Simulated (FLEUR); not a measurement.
# Magnetic state of CeCuSn from several starts

Wanted: the moments of CeCuSn and the energy of each order that was tried.

Program: FLEUR MaX-R8.1. Level of theory: PBE with U = 6 eV on Ce f; all-electron FLAPW, Dirac cores, scalar-relativistic bands. Results are calculated unless marked as measured.

### 1. Starting point

The structure is hexagonal, space group P6_3/mmc (No. 194). Conventional cell: a = 4.583 Å, b = 4.583 Å, c = 7.865 Å, α = 90.00°, β = 90.00°, γ = 120.00°. Nearest to Ce lie 6 Sn at 3.30 Å and 6 Cu at 3.30 Å. Cu has 3 Sn at 2.65 Å and 6 Ce at 3.30 Å nearest. Sn has 3 Cu at 2.65 Å and 6 Ce at 3.30 Å nearest. Farther neighbours are not listed.

As a file:

```xyz
6
Lattice="4.5830 0.0000 0.0000 -2.2915 3.9690 0.0000 0.0000 0.0000 7.8650" Properties=species:S:1:pos:R:3 pbc="T T T"
Ce    0.0000    0.0000    0.0000
Ce    0.0000    0.0000    3.9325
Cu    0.0000    2.6460    1.9663
Cu    2.2915    1.3230    5.8987
Sn    0.0000    2.6460    5.8987
Sn    2.2915    1.3230    1.9663
```

### 2. Run 1 (ferro ++)

The parallel start is the test of whether parallel moments hold. The U counters the self-interaction that shrinks the moments of a localised shell.

The file n_mmp_mat seeds the f occupations with whole cubic orbitals by Hund's first rule, so that the U acts from the first pass. inpgen writes inp.xml from crystal.txt; cutoffs, mixing, functional, smearing and local orbitals are then set in the file. The k list default-1 (kpts.xml, not shown) is a Γ-centred 10×10×6 mesh; where the ranks do not divide the number of points, some are split in two of half the weight.

Input file inp.xml:

```
<?xml version="1.0" encoding="UTF-8" standalone="no"?>
<fleurInput fleurInputVersion="0.39">
   <comment>
      CeCuSn
   </comment>
   <calculationSetup>
      <cutoffs Kmax="3.6" Gmax="10.8" GmaxXC="10.8" numbands="0"/>
      <scfLoop itmax="120" minDistance="0.0001" maxIterBroyd="15" imix="Anderson" alpha="0.05" precondParam="0.0" spinf="2.0" sdNocoIR="T"/>
      <coreElectrons ctail="T" frcor="F" kcrel="0" coretail_lmax="0"/>
      <xcFunctional name="pbe" relativisticCorrections="F"/>
      <magnetism jspins="2"/>
      <soc l_soc="F" theta="0.0" phi="0.0" spav="F"/>
      <expertModes spex="0" secvar="F"/>
      <geometryOptimization l_f="F" forcealpha="1.0" forcemix="BFGS" epsdisp="0.00001" epsforce="0.00001"/>
      <ldaU l_linMix="F" mixParam="0.05" spinf="1.0"/>
   </calculationSetup>
   <cell>
      <bzIntegration valenceElectrons="74.0" mode="hist" fermiSmearingEnergy="0.00367493">
         <kPointListSelection listName="default-1"/>
         <xi:include xmlns:xi="http://www.w3.org/2001/XInclude" href="kpts.xml"> </xi:include>
      </bzIntegration>
      <xi:include xmlns:xi="http://www.w3.org/2001/XInclude" href="sym.xml"> </xi:include>
      <bulkLattice scale="1.0">
         <bravaisMatrix>
            <row-1>    8.6606148289851088     0.0000000000188973     0.0000000000000000</row-1>
            <row-2>   -4.3303074145020028     7.5003124542969122     0.0000000000000000</row-2>
            <row-3>    0.0000000000000000     0.0000000000000000    14.8626959699789989</row-3>
         </bravaisMatrix>
      </bulkLattice>
   </cell>
   <atomSpecies>
      <species name="Cerium (Ce1.000" element="Ce" atomicNumber="58">
         <mtSphere radius="2.8" gridPoints="925" logIncrement="0.014"/>
         <atomicCutoffs lmax="10" lnonsphr="8"/>
         <electronConfig flipSpins="F">
            <coreConfig>(1s1/2) (2s1/2) (2p1/2) (2p3/2) (3s1/2) (3p1/2) (3p3/2) (4s1/2) (3d3/2) (3d5/2) (4p1/2) (4p3/2) (4d3/2) (4d5/2)</coreConfig>
            <valenceConfig>(5s1/2) (5p1/2) (5p3/2) (6s1/2) (5d3/2) (5d5/2) (4f5/2) (4f7/2)</valenceConfig>
            <stateOccupation state="(5d3/2)" spinUp="0.2" spinDown="0.2"/>
            <stateOccupation state="(5d5/2)" spinUp="0.3" spinDown="0.3"/>
            <stateOccupation state="(4f5/2)" spinUp="0.4285714285714" spinDown="0.0"/>
            <stateOccupation state="(4f7/2)" spinUp="0.5714285714286" spinDown="0.0"/>
         </electronConfig>
         <energyParameters s="6" p="6" d="5" f="4"/>
         <ldaU l="3" U="6.0" J="0.0" l_amf="F"/>
         <lo type="SCLO" l="0" n="5" eDeriv="0"/>
         <lo type="SCLO" l="1" n="5" eDeriv="0"/>
      </species>
      <species name="Copper (Cu)" element="Cu" atomicNumber="29">
         <mtSphere radius="2.44" gridPoints="807" logIncrement="0.015"/>
         <atomicCutoffs lmax="10" lnonsphr="8"/>
         <electronConfig flipSpins="F">
            <coreConfig>(1s1/2) (2s1/2) (2p1/2) (2p3/2) (3s1/2) (3p1/2) (3p3/2)</coreConfig>
            <valenceConfig>(4s1/2) (3d3/2) (3d5/2)</valenceConfig>
            <stateOccupation state="(4s1/2)" spinUp="0.500000" spinDown="0.500000"/>
         </electronConfig>
         <energyParameters s="4" p="4" d="3" f="4"/>
      </species>
      <species name="Tin (Sn)" element="Sn" atomicNumber="50">
         <mtSphere radius="2.44" gridPoints="807" logIncrement="0.016"/>
         <atomicCutoffs lmax="10" lnonsphr="8"/>
         <electronConfig flipSpins="F">
            <coreConfig>(1s1/2) (2s1/2) (2p1/2) (2p3/2) (3s1/2) (3p1/2) (3p3/2) (4s1/2) (3d3/2) (3d5/2) (4p1/2) (4p3/2)</coreConfig>
            <valenceConfig>(5s1/2) (4d3/2) (4d5/2) (5p1/2) (5p3/2)</valenceConfig>
            <stateOccupation state="(5p1/2)" spinUp="0.333333" spinDown="0.333333"/>
            <stateOccupation state="(5p3/2)" spinUp="0.666667" spinDown="0.666667"/>
         </electronConfig>
         <energyParameters s="5" p="5" d="5" f="4"/>
         <lo type="SCLO" l="2" n="4" eDeriv="0"/>
      </species>
   </atomSpecies>
   <atomGroups>
      <atomGroup species="Cerium (Ce1.000">
         <relPos label="                   1">.0000000000 .0000000000 .0000000000</relPos>
         <relPos label="                   2">.0000000000 .0000000000 1.000/2.000</relPos>
         <force calculate="T" relaxXYZ="TTT"/>
      </atomGroup>
      <atomGroup species="Copper (Cu)">
         <relPos label="                   3">1.000/3.000 -1.000/3.000 1.000/4.000</relPos>
         <relPos label="                   4">-1.000/3.000 1.000/3.000 -1.000/4.000</relPos>
         <force calculate="T" relaxXYZ="TTT"/>
      </atomGroup>
      <atomGroup species="Tin (Sn)">
         <relPos label="                   5">1.000/3.000 -1.000/3.000 -1.000/4.000</relPos>
         <relPos label="                   6">-1.000/3.000 1.000/3.000 1.000/4.000</relPos>
         <force calculate="T" relaxXYZ="TTT"/>
      </atomGroup>
   </atomGroups>
   <output dos="F" band="F" slice="F">
      <bandDOS minEnergy="-.5*Htr" maxEnergy="0.5*Htr" sigma="0.015" storeEVData="T"/>
      <plotting iplot="0" polar="F">
         <plot TwoD="T" vec1="  1.0  0.0  0.0" vec2="  0.0  1.0  0.0" vec3="  0.0  0.0  1.0" zero="  0.0  0.0  0.0" file="plot"/>
      </plotting>
      <moessbauerParams electricFieldGradient="F" isomerShift="F" coreHyperfine="F" valenceHyperfine="F"/>
   </output>
</fleurInput>
```

Input file crystal.txt:

```
CeCuSn
&input film=F cartesian=F /
4.58299999997  0.00000000001  0.00000000000
-2.29149999999  3.96899442552  0.00000000000
0.00000000000  0.00000000000  7.86500000000
1.8897261246
1.0 1.0 1.0

6
58 0.00000000000  0.00000000000  0.00000000000 : 1.000
58 0.00000000000  0.00000000000  0.50000000000 : 1.000
29 0.33333333333  0.66666666667  0.25000000000
29 0.66666666667  0.33333333333  0.75000000000
50 0.33333333333  0.66666666667  0.75000000000
50 0.66666666667  0.33333333333  0.25000000000

&kpt div1=10 div2=10 div3=6 gamma=T /
```

Command:

```
> OMP_NUM_THREADS=1 inpgen -f crystal.txt > inpgen.log  # inp.xml is then edited as shown
> OMP_NUM_THREADS=1 mpirun -n 8 fleur_MPI > fleur.log
```

Output:

```text
Welcome to FLEUR        (www.flapw.de)
      MaX-Release 8.1          (www.max-centre.eu)

 ========== k-point set info ==========
 Selected k-point list: default-1
 k-point list type: mesh
 10 x 10 x 6
 Number of k points: 56

 ------------Calculation Setup---------------------------
 Number of MPI-tasks      :            8
 Number of PE/node        :            8
 Number of OMP-threads    :            1
 k-points in parallel     :            8
 pe's per k-point         :            1
 No of k-point loops      :            7
 Eigenvalue solver        :       lapack
 Number of basis functions:          835
 Approximate size of matrices (H+S) per k-point:         0.010 GB
 --------------------------------------------------------
 Iteration:     1   Distance:      29.59479749 me/bohr^3
 Iteration:     2   Distance:      13.76535389 me/bohr^3
 Iteration:     3   Distance:       9.40120635 me/bohr^3
 Iteration:     4   Distance:      21.25451597 me/bohr^3
 Iteration:     5   Distance:      18.72562120 me/bohr^3
 Iteration:     6   Distance:       4.29816680 me/bohr^3
 Iteration:     7   Distance:       4.72544953 me/bohr^3
 Iteration:     8   Distance:       4.77612524 me/bohr^3
 Iteration:     9   Distance:       3.55230978 me/bohr^3
 Iteration:    10   Distance:       1.54888653 me/bohr^3
[... 36 iterations left out ...]
 Iteration:    47   Distance:       0.00358415 me/bohr^3
 Iteration:    48   Distance:       0.00558497 me/bohr^3
 Iteration:    49   Distance:       0.01136086 me/bohr^3
 Iteration:    50   Distance:       0.00920582 me/bohr^3
 Iteration:    51   Distance:       0.00253976 me/bohr^3
 Iteration:    52   Distance:       0.01319823 me/bohr^3
 Iteration:    53   Distance:       0.00846065 me/bohr^3
 Iteration:    54   Distance:       0.00143986 me/bohr^3
 Iteration:    55   Distance:       0.00150672 me/bohr^3
 Iteration:    56   Distance:       0.00005412 me/bohr^3

 ********************************************************************
 Run finished successfully
 Stop message:
   all done
 ********************************************************************

--- out.xml (last complete iteration) ---
<iteration numberForCurrentRun="   56" overallNumber="   56">
         [... left out ...]
         <bandgap value="0.0012427797" units="eV"/>
         <sumValenceSingleParticleEnergies value="-8.1266716135" units="Htr"/>
         <FermiEnergy value="0.3258374911" units="Htr"/>
         <valenceDensity>
            <mtCharges spin="1">
               <mtCharge atomType="1" total="5.2637140" s="1.0342101" p="2.8748464" d="0.4197172" f="0.9332939"/>
               <mtCharge atomType="2" total="5.1316735" s="0.2720717" p="0.2055834" d="4.6476830" f="0.0050888"/>
               <mtCharge atomType="3" total="5.9362615" s="0.4820803" p="0.5097349" d="4.9366272" f="0.0063666"/>
            </mtCharges>
            <mtCharges spin="2">
               <mtCharge atomType="1" total="4.3411107" s="1.0324721" p="2.8707091" d="0.4051109" f="0.0312025"/>
               <mtCharge atomType="2" total="5.1525587" s="0.2749427" p="0.2058121" d="4.6655910" f="0.0049831"/>
               <mtCharge atomType="3" total="5.9511013" s="0.4853352" p="0.5223252" d="4.9359729" f="0.0060674"/>
            </mtCharges>
            <spinDependentCharge spin="1" total="37.9073545" interstitial="5.2440564" mtSpheres="32.6632981"/>
            <spinDependentCharge spin="2" total="36.0926455" interstitial="5.2031042" mtSpheres="30.8895413"/>
            <totalCharge value="74.0000000000"/>
         </valenceDensity>
         [... left out ...]
         <allElectronCharges>
            <spinDependentCharge spin="1" total="137.9073544" interstitial="5.2498022" mtSpheres="132.6575522"/>
            <spinDependentCharge spin="2" total="136.0926455" interstitial="5.2088548" mtSpheres="130.8837907"/>
            <totalCharge value="273.9999999154"/>
         </allElectronCharges>
         <magneticMomentsInMTSpheres units="muBohr">
            <globalMagMoment atomType="1" vec="0.00000   0.00000   0.92260"/>
            <localMagMoment atomType="1" vec="0.00000   0.00000   0.92260"/>
            <globalMagMoment atomType="2" vec="0.00000   0.00000  -0.02089"/>
            <localMagMoment atomType="2" vec="0.00000   0.00000  -0.02089"/>
            <globalMagMoment atomType="3" vec="0.00000   0.00000  -0.01484"/>
            <localMagMoment atomType="3" vec="0.00000   0.00000  -0.01484"/>
         </magneticMomentsInMTSpheres>
         <moessbauerParams unitsHFF="kG" unitsIS="e/bohr^3" unitsEFG="Htr/bohr^2">
         </moessbauerParams>
         <totalEnergy value="   -33399.0515172594" units="Htr">
            <sumOfEigenvalues value="   -20285.1539311049">
               <coreElectrons value="-20277.0272594914"/>
               <valenceElectrons value="-8.1266716135"/>
            </sumOfEigenvalues>
            <densityCoulombPotentialIntegral value="-54531.9965233346"/>
            <densityEffectivePotentialIntegral value="-55688.8590927280"/>
            <chargeDenXCDenIntegral value="-886.6761952475"/>
            <FockExchangeEnergyValence value="0.0000000000"/>
            <FockExchangeEnergyCore value="0.0000000000"/>
            <atomTypeDependentContributions atomType="1">
               <electronNucleiInteractionDifferentMTs value="21560.6172392402"/>
               <MadelungTerm value="-63.5328903390"/>
            </atomTypeDependentContributions>
            <atomTypeDependentContributions atomType="2">
               <electronNucleiInteractionDifferentMTs value="3982.3429818266"/>
               <MadelungTerm value="-18.4815083099"/>
            </atomTypeDependentContributions>
            <atomTypeDependentContributions atomType="3">
               <electronNucleiInteractionDifferentMTs value="14969.7654373068"/>
               <MadelungTerm value="-55.4340090315"/>
            </atomTypeDependentContributions>
            <dftUCorrection value="-0.0918440863"/>
            <tkbTimesEntropy value="0.0122276666"/>
            <freeEnergy value="-33399.0637449260"/>
            <extrapolationTo0K value="-33399.0576310927"/>
         </totalEnergy>
         <ldaUDensityMatrix>
            <densityMatrixFor spin="1" atomType="1" uIndex="1" l="3" U="6.00000000" J="0.00000000">
               (+0.00393,+0.00000) (+0.00000,+0.00000) (+0.00000,+0.00000) (+0.00000,-0.00082) (+0.00000,+0.00000) (+0.00000,+0.00000) (+0.00046,+0.00000)
               (+0.00000,+0.00000) (+0.45484,+0.00000) (+0.00000,+0.00000) (+0.00000,+0.00000) (+0.00000,+0.02497) (+0.00000,+0.00000) (+0.00000,+0.00000)
               (+0.00000,+0.00000) (+0.00000,+0.00000) (+0.00637,+0.00000) (+0.00000,+0.00000) (+0.00000,+0.00000) (+0.00000,-0.02497) (+0.00000,+0.00000)
               (+0.00000,+0.00082) (+0.00000,+0.00000) (+0.00000,+0.00000) (+0.00301,+0.00000) (+0.00000,+0.00000) (+0.00000,+0.00000) (+0.00000,+0.00082)
               (+0.00000,+0.00000) (+0.00000,-0.02497) (+0.00000,+0.00000) (+0.00000,+0.00000) (+0.00637,+0.00000) (+0.00000,+0.00000) (+0.00000,+0.00000)
               (+0.00000,+0.00000) (+0.00000,+0.00000) (+0.00000,+0.02497) (+0.00000,+0.00000) (+0.00000,+0.00000) (+0.45484,+0.00000) (+0.00000,+0.00000)
               (+0.00046,+0.00000) (+0.00000,+0.00000) (+0.00000,+0.00000) (+0.00000,-0.00082) (+0.00000,+0.00000) (+0.00000,+0.00000) (+0.00393,+0.00000)
            </densityMatrixFor>
            <densityMatrixFor spin="2" atomType="1" uIndex="1" l="3" U="6.00000000" J="0.00000000">
               (+0.00344,+0.00000) (+0.00000,+0.00000) (+0.00000,+0.00000) (+0.00000,-0.00073) (+0.00000,+0.00000) (+0.00000,+0.00000) (+0.00031,+0.00000)
               (+0.00000,+0.00000) (+0.00612,+0.00000) (+0.00000,+0.00000) (+0.00000,+0.00000) (+0.00000,+0.00037) (+0.00000,+0.00000) (+0.00000,+0.00000)
               (+0.00000,+0.00000) (+0.00000,+0.00000) (+0.00467,+0.00000) (+0.00000,+0.00000) (+0.00000,+0.00000) (+0.00000,-0.00037) (+0.00000,+0.00000)
               (+0.00000,+0.00073) (+0.00000,+0.00000) (+0.00000,+0.00000) (+0.00274,+0.00000) (+0.00000,+0.00000) (+0.00000,+0.00000) (+0.00000,+0.00073)
               (+0.00000,+0.00000) (+0.00000,-0.00037) (+0.00000,+0.00000) (+0.00000,+0.00000) (+0.00467,+0.00000) (+0.00000,+0.00000) (+0.00000,+0.00000)
               (+0.00000,+0.00000) (+0.00000,+0.00000) (+0.00000,+0.00037) (+0.00000,+0.00000) (+0.00000,+0.00000) (+0.00612,+0.00000) (+0.00000,+0.00000)
               (+0.00031,+0.00000) (+0.00000,+0.00000) (+0.00000,+0.00000) (+0.00000,-0.00073) (+0.00000,+0.00000) (+0.00000,+0.00000) (+0.00344,+0.00000)
            </densityMatrixFor>
         </ldaUDensityMatrix>
         <ldaUDensityMatrixConvergence>
            <distance spin="1" distance="0.000004"/>
            <distance spin="2" distance="0.000000"/>
         </ldaUDensityMatrixConvergence>
         <densityConvergence units="me/bohr^3">
            <chargeDensity spin="1" distance="0.0000413666"/>
            <chargeDensity spin="2" distance="0.0000244443"/>
            <overallChargeDensity distance="0.0000410949"/>
            <spinDensity distance="0.0000541170"/>
         </densityConvergence>
      </iteration>
```

Run time: 5.2 min. Hardware: 8 MPI ranks of Arm Neoverse V1, shared host; peak memory 0.73 GiB; 41 min of CPU time.

Spin moment in the muffin-tin sphere by atom:

```
atom  spin moment in the muffin-tin sphere (μB)
 Ce1                                      0.923
 Ce2                                      0.923
 Cu3                                     -0.021
 Cu4                                     -0.021
 Sn5                                     -0.015
 Sn6                                     -0.015
```

Read from the output:

```
free energy                                                       : -908834.8238 eV
program's band gap on this mesh (in a metal only a level spacing) : 0.001243 eV
magnetization                                                     : 1.815 μB
final state                                                       : ferromagnetic
```

After 56 cycles the largest moment stands at 0.923 μB.

[end of part 1 of 3]

[Logs and program files are shortened in this print: banners, set-up blocks, solver, clock and traceback lines can be left out without a mark of their own.]

[Logs are printed without paths, hosts, clocks, repeated set-up lines and the standing remarks that a program may print on its own settings, such as how far it seeks lower states.]

[Hosts, paths, dates, database ids (printed as entryN), source tags and the programs' standing remarks are cut or masked in the printed files.]

[Where a cell is said to come from a database of computed structures, the database is the Materials Project.]
